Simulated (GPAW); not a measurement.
Computed results, one entry a study.

```json
{"subject": "HfS2: optical spectrum from first principles", "lattice_ang": [[3.6397, -0.0, 0.0], [-1.8198, 3.152, 0.0], [0.0, 0.0, 6.0556]], "atoms": [["Hf", 0.0, 0.0, 0.0], ["S", 0.3333, 0.6667, 0.236], ["S", 0.6667, 0.3333, 0.764]], "method": "DFT, PBE, plane-wave PAW (GPAW data sets), scalar-relativistic, RPA, optical limit (and 2 further levels or steps)", "program": "GPAW 26.7.0", "settings_of_one_run": "response mesh 10×10×5, line width 0.1 eV, local field cutoff 60 eV, cutoff 500 eV, RPA kernel", "cost": "3 runs, 97 s in all on 1 thread of Arm Neoverse V2, shared host (the runs of this entry)", "notes": "The mesh misses the corner K of the hexagonal zone, so gaps read from it can be too wide where band edges lie there. In this version of GPAW the matrix elements of the optical limit are incomplete, which can lower ε − 1 by up to a tenth where first-row anions or d states rule, and shift it by more in d metals. Excitons and phonon-assisted transitions are missing; PBE gaps are as a rule too small, which pulls the onset down and ε∞ up. Distinct maxima of Im ε, read by a parabola through the highest points, lie at 2.61 eV (17), 3.42 eV (8.8), 5.58 eV (7.5) and 6.31 eV (8.6) for E ∥ x. Spin-orbit coupling is left out although heavy atoms are present.", "results": {"electronic_dielectric_constant_eps_infinity_mean_over_x_y_and_z_by_symmetry_where_fewer_were_run_rpa": "7.14", "main_peak_of_im_epsilon_first_axis": "2.61 eV"}}
```

[Machine, clock and banner lines and Python warnings are left out of the logs.]

[Logs are printed without paths, hosts, clocks, repeated set-up lines and the standing remarks that a program may print on its own settings, such as how far it seeks lower states.]

[Hosts, paths, dates, database ids (printed as entryN), source tags and the programs' standing remarks are cut or masked in the printed files.]
